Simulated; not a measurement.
# V_O (site 1) (+1) in a 48-atom cell of Li2TeO3 (C2/m)

Wanted: the geometry of V_O (site 1) at charge +1 in Li2TeO3 (C2/m), and the states that it brings. We take a cell of 48 host atoms with 1 O taken out.

Method: plane-wave PAW DFT, PBEsol; relaxation and single points of a defect supercell at fixed charge in a uniform background.

### 1. Starting point

The cell holds 47 atoms: 16 Li, 8 Te and 23 O. Its edges and angles: a = 10.792 Å, b = 10.792 Å, c = 12.982 Å, α = 92.3°, β = 92.3°, γ = 123.5°. It derives from Li2TeO3 (space group C2/m). Vacuum lies along c. Nearest the centre at fractional (0.684, 0.684, 0.140): Te41 at 1.86 Å, Li38 at 1.91 Å, Li37 at 1.91 Å, O44 at 2.88 Å, O46 at 2.88 Å, O11 at 3.15 Å, O9 at 3.15 Å, Te5 at 3.30 Å. The cell carries charge +1.

Coordinates:

```xyz
47
Lattice="5.1068 -9.5070 -0.0056 5.1068 9.5070 -0.0056 -1.0817 0.0000 12.9371" Properties=species:S:1:pos:R:3
Li    0.9685   -1.4951    0.9079
Li    0.9685    1.4951    0.9079
Li    3.0566   -1.4951   12.0236
Li    3.0566    1.4951   12.0236
Te    3.5622    0.0000    2.1586
Te    0.4629    0.0000   10.7729
O     2.2937    0.0000   11.1209
O     1.7314    0.0000    1.8107
O     4.1233   -1.4306    1.0863
O    -0.0982   -1.4306   11.8453
O     4.1233    1.4306    1.0863
O    -0.0982    1.4306   11.8453
Li    3.5219    3.2583    0.9051
Li    3.5219    6.2486    0.9051
Li    5.6099    3.2583   12.0208
Li    5.6099    6.2486   12.0208
Te    6.1155    4.7535    2.1558
Te    3.0163    4.7535   10.7701
O     4.8471    4.7535   11.1181
O     4.2848    4.7535    1.8079
O     6.6766    3.3229    1.0835
O     2.4552    3.3229   11.8425
O     6.6766    6.1841    1.0835
O     2.4552    6.1841   11.8425
Li    3.5219   -6.2486    0.9051
Li    3.5219   -3.2583    0.9051
Li    5.6099   -6.2486   12.0208
Li    5.6099   -3.2583   12.0208
Te    6.1155   -4.7535    2.1558
Te    3.0163   -4.7535   10.7701
O     4.8471   -4.7535   11.1181
O     4.2848   -4.7535    1.8079
O     6.6766   -6.1841    1.0835
O     2.4552   -6.1841   11.8425
O     6.6766   -3.3229    1.0835
O     2.4552   -3.3229   11.8425
Li    6.0753   -1.4951    0.9023
Li    6.0753    1.4951    0.9023
Li    8.1633   -1.4951   12.0181
Li    8.1633    1.4951   12.0181
Te    8.6689    0.0000    2.1530
Te    5.5697    0.0000   10.7673
O     7.4004    0.0000   11.1153
O     9.2300   -1.4306    1.0807
O     5.0086   -1.4306   11.8397
O     9.2300    1.4306    1.0807
O     5.0086    1.4306   11.8397
```

The host's dielectric constants go in as inputs: principal values (1.60, 2.10, 2.36) for the electrons alone, principal values (1.80, 3.21, 4.27) with the ions, computed on the host (DFPT, PBEsol, on the LDA cell), and a cell off the functional's own equilibrium shifts the ionic part.

The cell's shortest repeat is 10.2 Å.

The run is spin-polarised, with the moment locked to 1 μB.

### 2. Relaxation, PBEsol

Each atom starts 0.05 Å or so off its site in a random direction: a symmetric start keeps its symmetry, and would miss off-centre moves and Jahn–Teller distortions. Forces are taken at the zone centre alone. The cell holds 1 electron fewer than the neutral one, with a uniform background that keeps it neutral on the whole. The electron count is odd, so at least one spin is unpaired; this run locks the moment at 1 μB.

qp1_M1.relax_smeared/input.yaml reads:

```yaml
crystal:
  lattice:
    - [2.55337514, -4.75348594, -0.00279077]
    - [2.55337514, 4.75348594, -0.00279077]
    - [-1.08167048, 0.0, 12.9371178]
  atoms:
    - { symbol: Li, position: [0.36180761, 0.04727223, 0.07026597] }
    - { symbol: Li, position: [0.04727223, 0.36180761, 0.07026597] }
    - { symbol: Li, position: [0.95272777, 0.63819239, 0.92973403] }
    - { symbol: Li, position: [0.63819239, 0.95272777, 0.92973403] }
    - { symbol: Te, position: [0.73294871, 0.73294871, 0.16717189] }
    - { symbol: Te, position: [0.26705129, 0.26705129, 0.83282811] }
    - { symbol: O, position: [0.63127908, 0.63127908, 0.85988175] }
    - { symbol: O, position: [0.36872092, 0.36872092, 0.14011825] }
    - { symbol: O, position: [0.97575306, 0.67479885, 0.08431991] }
    - { symbol: O, position: [0.32520115, 0.02424694, 0.91568009] }
    - { symbol: O, position: [0.67479885, 0.97575306, 0.08431991] }
    - { symbol: O, position: [0.02424694, 0.32520115, 0.91568009] }
  supercell: [2, 2, 1]
  defects: [{ vacancy: 43 }]
total_charge: 1
basis:
  ecutwfc: 420
  xc_grid: 2
hamiltonian:
  xc: pbesol
kpoints:
  mp_grid: { grid: [1, 1, 1] }
magnetization:
  spin_polarized: true
  initial_magnetization: 1
  spin_locking: { lock_magnetization: hard }
scf:
  occupations: { method: fermi_dirac, width: 0.01 }
  max_iter: 60
output:
  forces: true
  charged_corrections:
    epsilon: [[2.36, 0.0, -0.04], [0.0, 2.1, 0.0], [-0.04, 0.0, 1.6]]
    static_epsilon: [[4.27, 0.0, -0.11], [0.0, 3.21, 0.0], [-0.11, 0.0, 1.8]]
relax:
  f_tol: 0.01
  max_steps: 80
  random_displacement: { amplitude: 0.05, seed: 7 }
checkpoint:
  write: "../qp1_M1.relax_smeared.run"
  compress: false
  write_wavefunctions: true
  write_every: 100000
```

Launch:

```
> dft run input.yaml --threads 4 --pin off --max-ram 7536MiB --backend cpu --events-out ev --progress --plain --runs-dir out
```

Numbers of over 12 decimals in the logs are rounded to 6 here.

Output:

```text
[... repeated set-up lines and file paths are left out, and long positions are rounded to six places ...]
Engine: dft, x86_64-unknown-linux-gnu
Pseudopotentials: kind: paw
Pseudopotential: Li, paw, valence charge 3, recommended cutoff 420 eV (normal), Li.paw
Pseudopotential: Te, paw, valence charge 16, recommended cutoff 420 eV (normal), Te.paw
Pseudopotential: O, paw, valence charge 6, recommended cutoff 420 eV (normal), O.paw
Functional definition: PBEsol
  exchange = pbesol_x
  correlation = pbesol_c
Crystal: 47 atoms, lattice volume = 1256.072 Å³
Basis set: ecut = 420 eV, 24525 PW (Γ), exchange–correlation on 150×150×180 points (8 copies of the dense FFT grid, shifted against one another)
Bands: 204, of which v1, the nominal top of the filled ones, is band 157 counted from 1 (156 counted from 0)
Symmetry: 1 space group operations
k-points: 1
Non-local potential: Li, projectors of the file, l = 0: 3, l = 1: 2, l = 2: 1
Non-local potential: Te, projectors of the file, l = 0: 2, l = 1: 2, l = 2: 2, l = 3: 2
Non-local potential: O, projectors of the file, l = 0: 2, l = 1: 2, l = 2: 1
PAW form: soft (Blöchl's): semilocal exchange-correlation on the pseudo side does not see the compensation charge
PAW frozen core: Te, regenerated for the run's functional, and the local potential with it (the file was generated under x = pbe(κ = 0.804, μ = 0.219515), c = pbe(β = 0.066725))
PAW frozen core: O, regenerated for the run's functional, and the local potential with it (the file was generated under x = pbe(κ = 0.804, μ = 0.219515), c = pbe(β = 0.066725))
PAW one-centre angular grid: Li, 110 points (default); XC on 64 Gauss nodes
PAW one-centre angular grid: Te, 590 points (default); XC on 64 Gauss nodes
PAW one-centre angular grid: O, 110 points (default); XC on 64 Gauss nodes
Initial density: superposition of atomic densities (neutral atoms scaled as one to the charged cell's electrons: chi_scale 0, normalization atom)
Starting moments: Σ|m| = 1 μB on 47 of 47 sites
Initial wavefunctions: pseudopotential atomic-orbital guess
Functional: x = pbesol(κ = 0.804, μ = 0.123457), c = pbesol(β = 0.046)
SCF iter   1: F=—  HF=-71444.608099 eV  |F-HF|=—  |Δ(HF+E_count)|=         —  Δρ=5.70e-2 (↑5.56e-2 ↓5.70e-2)  dr2=2.39e2  dr2_m=1.21e-1  M=1.000 μB ∫|m|=1.053 μB  β_m=0.30  ethr=3.10e-3  ⟨swp⟩=7.0  Hψ=1897  notcnv=0  defer=10
preconditioner: auto → Resta (q_TF=auto, 2.164 Å⁻¹)  ε∞=2.2  [insulator: Δε(μ)=2.252 eV  Ē_g=12.036 eV  σ=0.010 eV  W_gap=1.00  n_scr=216 (ndim 8)  ℏωp=13.0 eV  f_vac=0.442  D(μ)=0.00/eV (n_scr^D=0)  ε∞_Penn≈2.2  vacuum switching on, ρ_ref=1.1e-2 e/Å³]
spin=Collinear: Resta preconditioning applied to the charge; magnetization (m = ρ↑ − ρ↓) channel mixes plain (no charge-response kernel on spin).
SCF iter   2: F=—  HF=-71384.196473 eV  |F-HF|=—  |Δ(HF+E_count)|=    6.04e1  Δρ=1.78e-2 (↑1.72e-2 ↓1.78e-2)  dr2=2.89e1  dr2_m=8.21e-2  M=1.000 μB ∫|m|=1.049 μB  β_m=0.36  ethr=3.10e-3  ⟨swp⟩=5.0  Hψ=1018  notcnv=0  defer=78
SCF iter   3: F=—  HF=-71377.168960 eV  |F-HF|=—  |Δ(HF+E_count)|=    7.03e0  Δρ=1.14e-2 (↑1.12e-2 ↓1.14e-2)  dr2=3.40e0  dr2_m=4.53e-2  M=1.000 μB ∫|m|=1.042 μB  β_m=0.55  ethr=3.10e-3  ⟨swp⟩=4.0  Hψ=641  notcnv=0  defer=78
SCF iter   4: F=—  HF=-71376.635622 eV  |F-HF|=—  |Δ(HF+E_count)|=   5.33e-1  Δρ=2.93e-3 (↑2.93e-3 ↓2.83e-3)  dr2=6.24e-1  dr2_m=2.67e-3  M=1.000 μB ∫|m|=1.059 μB  β_m=0.62  ethr=1.09e-3  ⟨swp⟩=4.5  Hψ=567  notcnv=0  defer=78
SCF iter   5: F=—  HF=-71376.649702 eV  |F-HF|=—  |Δ(HF+E_count)|=   1.41e-2  Δρ=2.03e-3 (↑1.83e-3 ↓2.03e-3)  dr2=1.95e-1  dr2_m=9.49e-4  M=1.000 μB ∫|m|=1.062 μB  β_m=0.50  ethr=1.99e-4  ⟨swp⟩=5.0  Hψ=611  notcnv=0  defer=78
SCF iter   6: F=—  HF=-71376.627794 eV  |F-HF|=—  |Δ(HF+E_count)|=   2.19e-2  Δρ=6.75e-4 (↑5.02e-4 ↓6.75e-4)  dr2=2.54e-2  dr2_m=4.57e-4  M=1.000 μB ∫|m|=1.063 μB  β_m=0.62  ethr=6.24e-5  ⟨swp⟩=4.0  Hψ=595  notcnv=0  defer=78
SCF iter   7: F=—  HF=-71376.630879 eV  |F-HF|=—  |Δ(HF+E_count)|=   3.08e-3  Δρ=5.75e-4 (↑3.55e-4 ↓5.75e-4)  dr2=1.61e-2  dr2_m=3.32e-4  M=1.000 μB ∫|m|=1.064 μB  β_m=0.48  ethr=8.10e-6  ⟨swp⟩=7.0  Hψ=584  notcnv=0  defer=78
SCF iter   8: F=—  HF=-71376.629167 eV  |F-HF|=—  |Δ(HF+E_count)|=   1.71e-3  Δρ=2.20e-4 (↑1.04e-4 ↓2.20e-4)  dr2=2.86e-3  dr2_m=8.72e-5  M=1.000 μB ∫|m|=1.065 μB  β_m=0.53  ethr=5.13e-6  ⟨swp⟩=5.0  Hψ=560  notcnv=0  defer=78
SCF iter   9: F=—  HF=-71376.628819 eV  |F-HF|=—  |Δ(HF+E_count)|=   3.48e-4  Δρ=1.04e-4 (↑7.75e-5 ↓1.04e-4)  dr2=5.92e-4  dr2_m=1.35e-5  M=1.000 μB ∫|m|=1.065 μB  β_m=0.59  ethr=9.14e-7  ⟨swp⟩=2.0  Hψ=490  notcnv=0  defer=78
SCF iter  10: F=—  HF=-71376.629153 eV  |F-HF|=—  |Δ(HF+E_count)|=   3.34e-4  Δρ=4.59e-5 (↑3.94e-5 ↓4.59e-5)  dr2=1.02e-4  dr2_m=1.70e-6  M=1.000 μB ∫|m|=1.065 μB  β_m=0.52  ethr=1.89e-7  ⟨swp⟩=4.0  Hψ=654  notcnv=0  defer=78
SCF iter  11: F=—  HF=-71376.629145 eV  |F-HF|=—  |Δ(HF+E_count)|=   7.93e-6  Δρ=1.63e-5 (↑1.55e-5 ↓1.63e-5)  dr2=1.04e-5  dr2_m=2.13e-7  M=1.000 μB ∫|m|=1.066 μB  β_m=0.52  ethr=3.24e-8  ⟨swp⟩=2.0  Hψ=530  notcnv=0  defer=78
SCF iter  12: F=—  HF=-71376.629149 eV  |F-HF|=—  |Δ(HF+E_count)|=   3.97e-6  Δρ=5.77e-6 (↑5.72e-6 ↓5.77e-6)  dr2=1.19e-6  dr2_m=4.42e-8  M=1.000 μB ∫|m|=1.066 μB  β_m=0.49  ethr=7.99e-10  ⟨swp⟩=4.0  Hψ=1167  notcnv=0
SCF iter  13: F=-71376.629150 eV  HF=-71376.629150 eV  |F-HF|=6.32e-8  |Δ(HF+E_count)|=   4.20e-7  Δρ=2.67e-6 (↑2.61e-6 ↓2.67e-6)  dr2=2.02e-7  dr2_m=1.22e-8  M=1.000 μB ∫|m|=1.066 μB  ethr=3.79e-10  ⟨swp⟩=3.0  Hψ=918  notcnv=0
SCF 1 converged in 13 iterations: F = -71376.629150 eV  dr2 = 2.02e-7
  greatest PAW one-centre occupation: 1.000 electrons in one spin orbital (limit 2), on the Li atom at site 12 (counted from 0), in its partial waves of l = 0
relax step   1: F+E_penalty+E_count = -71376.62914985 eV  Δ(F+E_penalty+E_count) = +0.000e0 eV  max|allowed force component| = 3.027e0 eV/Å  Δτ_max = 0.0000 Å  (13 SCF iters, dr2 threshold 2.50e-6 eV, accepted)
[... the SCF cycles and remarks between the steps are left out from here to the last step ...]
relax step   2: F+E_penalty+E_count = -71377.76044965 eV  Δ(F+E_penalty+E_count) = -1.131e0 eV  max|allowed force component| = 9.544e-1 eV/Å  Δτ_max = 0.1723 Å  (8 SCF iters, dr2 threshold 1.00e-4 eV, accepted)
relax step   3: F+E_penalty+E_count = -71377.96903537 eV  Δ(F+E_penalty+E_count) = -2.086e-1 eV  max|allowed force component| = 3.372e-1 eV/Å  Δτ_max = 0.2000 Å  (8 SCF iters, dr2 threshold 5.69e-5 eV, accepted)
relax step   4: F+E_penalty+E_count = -71378.06425417 eV  Δ(F+E_penalty+E_count) = -9.522e-2 eV  max|allowed force component| = 1.393e-1 eV/Å  Δτ_max = 0.1058 Å  (9 SCF iters, dr2 threshold 1.13e-5 eV, accepted)
relax step   5: F+E_penalty+E_count = -71378.07601852 eV  Δ(F+E_penalty+E_count) = -1.176e-2 eV  max|allowed force component| = 2.377e-1 eV/Å  Δτ_max = 0.1567 Å  (9 SCF iters, dr2 threshold 2.42e-6 eV, accepted)
relax step   6: F+E_penalty+E_count = -71378.08454811 eV  Δ(F+E_penalty+E_count) = -8.530e-3 eV  max|allowed force component| = 5.188e-2 eV/Å  Δτ_max = 0.0669 Å  (8 SCF iters, dr2 threshold 9.65e-6 eV, accepted)
relax step   7: F+E_penalty+E_count = -71378.08497403 eV  Δ(F+E_penalty+E_count) = -4.259e-4 eV  max|allowed force component| = 2.762e-2 eV/Å  Δτ_max = 0.0079 Å  (6 SCF iters, dr2 threshold 1.68e-7 eV, accepted)
SCF iter   1: F=—  HF=-71378.084944 eV  |F-HF|=—  |Δ(HF+E_count)|=         —  Δρ=1.36e-4 (↑1.30e-4 ↓1.36e-4)  dr2=5.79e-4  dr2_m=2.85e-5  M=1.000 μB ∫|m|=1.057 μB  β_m=0.30  ethr=3.17e-6  ⟨swp⟩=5.5  Hψ=1033  notcnv=0  defer=80
SCF iter   2: F=—  HF=-71378.084855 eV  |F-HF|=—  |Δ(HF+E_count)|=   8.99e-5  Δρ=9.28e-5 (↑9.03e-5 ↓9.28e-5)  dr2=2.41e-4  dr2_m=1.60e-5  M=1.000 μB ∫|m|=1.057 μB  β_m=0.54  ethr=1.85e-7  ⟨swp⟩=2.0  Hψ=472  notcnv=0  defer=80
SCF iter   3: F=—  HF=-71378.084826 eV  |F-HF|=—  |Δ(HF+E_count)|=   2.81e-5  Δρ=4.10e-5 (↑3.93e-5 ↓4.10e-5)  dr2=6.84e-5  dr2_m=1.90e-6  M=1.000 μB ∫|m|=1.057 μB  β_m=0.48  ethr=7.69e-8  ⟨swp⟩=2.0  Hψ=565  notcnv=0  defer=80
SCF iter   4: F=—  HF=-71378.085093 eV  |F-HF|=—  |Δ(HF+E_count)|=   2.66e-4  Δρ=1.11e-5 (↑1.11e-5 ↓1.07e-5)  dr2=3.14e-6  dr2_m=3.28e-7  M=1.000 μB ∫|m|=1.057 μB  β_m=0.60  ethr=2.18e-8  ⟨swp⟩=2.0  Hψ=507  notcnv=0  defer=80
SCF iter   5: F=—  HF=-71378.085094 eV  |F-HF|=—  |Δ(HF+E_count)|=   1.15e-6  Δρ=7.63e-6 (↑6.38e-6 ↓7.63e-6)  dr2=2.33e-6  dr2_m=6.59e-8  M=1.000 μB ∫|m|=1.057 μB  β_m=0.52  ethr=1.00e-9  ⟨swp⟩=2.0  Hψ=527  notcnv=0  defer=80
SCF iter   6: F=—  HF=-71378.085094 eV  |F-HF|=—  |Δ(HF+E_count)|=   1.29e-7  Δρ=2.00e-6 (↑1.99e-6 ↓2.00e-6)  dr2=1.47e-7  dr2_m=6.60e-9  M=1.000 μB ∫|m|=1.057 μB  β_m=0.52  ethr=7.44e-10  ⟨swp⟩=2.0  Hψ=526  notcnv=0  defer=80
iter 7 did not close the SCF: its close was put off for a magnetic moment that had not settled (scf_convergence_deferred on its scf_iter line)
SCF iter   7: F=-71378.085094 eV  HF=-71378.085094 eV  |F-HF|=3.64e-10  |Δ(HF+E_count)|=   1.22e-8  Δρ=9.26e-7 (↑9.11e-7 ↓9.26e-7)  dr2=2.45e-8  dr2_m=1.71e-9  M=1.000 μB ∫|m|=1.057 μB  β_m=0.55  ethr=3.19e-11  ⟨swp⟩=4.0  Hψ=1131  notcnv=0
SCF iter   8: F=-71378.085094 eV  HF=-71378.085094 eV  |F-HF|=9.75e-10  |Δ(HF+E_count)|=   9.59e-9  Δρ=4.16e-7 (↑4.05e-7 ↓4.16e-7)  dr2=6.03e-9  dr2_m=2.79e-10  M=1.000 μB ∫|m|=1.057 μB  ethr=7.82e-12  ⟨swp⟩=2.0  Hψ=1015  notcnv=0
SCF 8 converged in 8 iterations: F = -71378.085094 eV  dr2 = 6.03e-9
relax step   8: F+E_penalty+E_count = -71378.08509363 eV  Δ(F+E_penalty+E_count) = -1.196e-4 eV  max|allowed force component| = 3.370e-3 eV/Å  Δτ_max = 0.0078 Å  (8 SCF iters, accepted)
NSCF: frozen V_eff on 1 k-points
the band table was solved once a step of the walk had ended and its energy, with any forces and stress, was formed, with the checks that follow a solve (1821 applications of the Hamiltonian). They found nothing against the state; [...]
SCF converged after 8 iterations
Stability checked in part: among states of this total moment the steps that led to this state did not find it unstable. No probe was made; neither looks for a lower state of another moment (fixed_total_moment; see scf.lower_state_search)
Magnetization: 1.0000 μB (157.0000 up, 156.0000 down)
Absolute magnetization: 1.0618 μB (∫|ρ↑−ρ↓|, with the PAW one-centre terms)
Spin contamination: 0.0020 ħ² per cell (⟨S²⟩ above its minimum at these occupations)
Per-site moments (μB) at R_I (Å): [(0.00139152, 0.781463), (0.00139065, 0.781476), (-6.444383627137642e-6, 0.775418), [... 44 left out ...]
Free energy (F): -71378.085094 eV
Harris-Foulkes:  -71378.085094 eV  (|F-HF|=9.75e-10)
Internal energy: -71378.085094 eV  (E = F + TS)
E sigma→0 (E₀):  -71378.085094 eV
Fermi energy:    0.062599 (↑ 1.195725, ↓ -0.167132) eV
--- Per-component energies (eV) ---
  E_band       = -5748.067298
  E_kinetic    = 5836.851019
  E_local      = -81508.853408  (includes V_loc(G=0)·N_el)
  E_nonlocal   = -1873.513571
  E_hartree    = 39532.328529
  E_xc         = -2828.128665
  E_vxc        = -3197.829771  (∫ρ·V_xc dr)
  E_paw        = -40509.660254  (= ΣΔE_a)
  E_vpaw       = -4069.432452  (= ΣTr[D̂ρ^β])
  E_aug_tail   = 0.054710  (compensation charges beyond the density's cutoff)
  E_ewald      = 9969.026403
  E_core_change = 3.810143  (= ΣΔE_core)
  E_smearing   = -0.000000  (= −TS)
  E_closure    = 0.000000  (closes the sum)
  E_deformation_potential = 6.814598  (in the stress; not in F)
  Σ components = -71378.085094   (vs F -71378.085094, Δ=0.00e0)
--- Forces (eV/Å), atoms counted from 1 ---
  atom   1  Li     0.00086914    -0.00044502    -0.00063965
  atom   2  Li     0.00045181     0.00026725    -0.00096843
  [... 2 atoms left out ...]
  atom   5  Te    -0.00119657     0.00080066     0.00142260
  [... 3 atoms left out ...]
  atom   9  O     -0.00012341    -0.00158521    -0.00017603
  [... 1 atom left out ...]
  atom  11  O      0.00105601     0.00091547    -0.00007475
  [... 25 atoms left out ...]
  atom  37  Li     0.00050388    -0.00011839    -0.00031821
  atom  38  Li    -0.00074964     0.00007324    -0.00069572
  [... 2 atoms left out ...]
  atom  41  Te    -0.00167498    -0.00017999     0.00336884
  [... 2 atoms left out ...]
  atom  44  O     -0.00123435    -0.00260138    -0.00160848
  atom  45  O      0.00033881    -0.00062549     0.00161389
  atom  46  O     -0.00054953     0.00321951    -0.00243324
  atom  47  O     -0.00065057     0.00094802     0.00084842
  max |Σ_I F_I| component: 5.69e-5 eV/Å
--- Charged-cell corrections in eV (Makov–Payne, q = +1.000 e, ε = [[4.270, 0.000, -0.110], [0.000, 3.210, 0.000], [-0.110, 0.000, 1.800]]) ---
  F (periodic)     = -71378.085094  (uncorrected; the corrections below are reported, never added to it)
  E_corr1          = +0.548016  (monopole, q²α_M/2ε̄L, of the cell on which ε is isotropic)
  F Makov-Payne    = -71377.537077  (F + E_corr1; no measured alignment; for a localised charge, not one spread in a band: unchecked)
  no potential alignment in this run, which stands beside a crystal: run the host's input off dft write-host-input, and read the two finished runs by dft place-levels (neither reads a slab, a wire or a sheet, whose cell leaves a vacuum)
--- Band table (eV) ---
  k-point 0 ↑: bands = ["-43.2522", "-43.2508", "-42.5746", "-42.5684", [... 196 left out ...] "7.9944", "8.3035", "8.3731", "8.3993"]
  k-point 0 ↓: bands = ["-43.2494", "-43.2481", "-42.5722", "-42.5660", [... 196 left out ...] "8.0289", "8.3218", "8.4049", "8.4099"]
--- Relaxed structure (8 steps of the walk, 8 accepted, 0 SCFs on fresh bases) ---
  F+E_penalty+E_count = -71378.08509363 eV   max|allowed force component| = 3.370e-3 eV/Å
  atoms:
    - { symbol: Li, position: [0.184518, 0.025185, 0.065014] }
    - { symbol: Li, position: [0.025965, 0.183733, 0.065133] }
    [... 2 atoms left out ...]
    - { symbol: Te, position: [0.359422, 0.358556, 0.171624] }
    [... 3 atoms left out ...]
    - { symbol: O, position: [0.488093, 0.337954, 0.090401] }
    [... 1 atom left out ...]
    - { symbol: O, position: [0.338752, 0.487306, 0.090537] }
    [... 25 atoms left out ...]
    - { symbol: Li, position: [0.678276, 0.497962, 0.065509] }
    - { symbol: Li, position: [0.498824, 0.677541, 0.065702] }
    [... 2 atoms left out ...]
    - { symbol: Te, position: [0.869618, 0.868737, 0.161897] }
    [... 2 atoms left out ...]
    - { symbol: O, position: [0.989656, 0.836576, 0.081800] }
    - { symbol: O, position: [0.663840, 0.513370, 0.921998] }
    - { symbol: O, position: [0.837358, 0.988811, 0.081919] }
    - { symbol: O, position: [0.514315, 0.663083, 0.922208] }
```

Run time: 46 s. Hardware: 4 threads of Intel Xeon 6975P-C (Granite Rapids), shared host; peak memory 1.9 GiB.

(Continued in part 2 of 2.)

[Logs are printed without paths, hosts, clocks, repeated set-up lines and the standing remarks that a program may print on its own settings, such as how far it seeks lower states.]

[Hosts, paths, dates, database ids (printed as entryN), source tags and the programs' standing remarks are cut or masked in the printed files.]

[A defect's name tells the site on which it was built; relaxed atoms can leave that site.]

[For some hosts the program warned that the k-mesh of the response run may be too coarse for force constants and the static dielectric constant; such warnings are not shown here.]
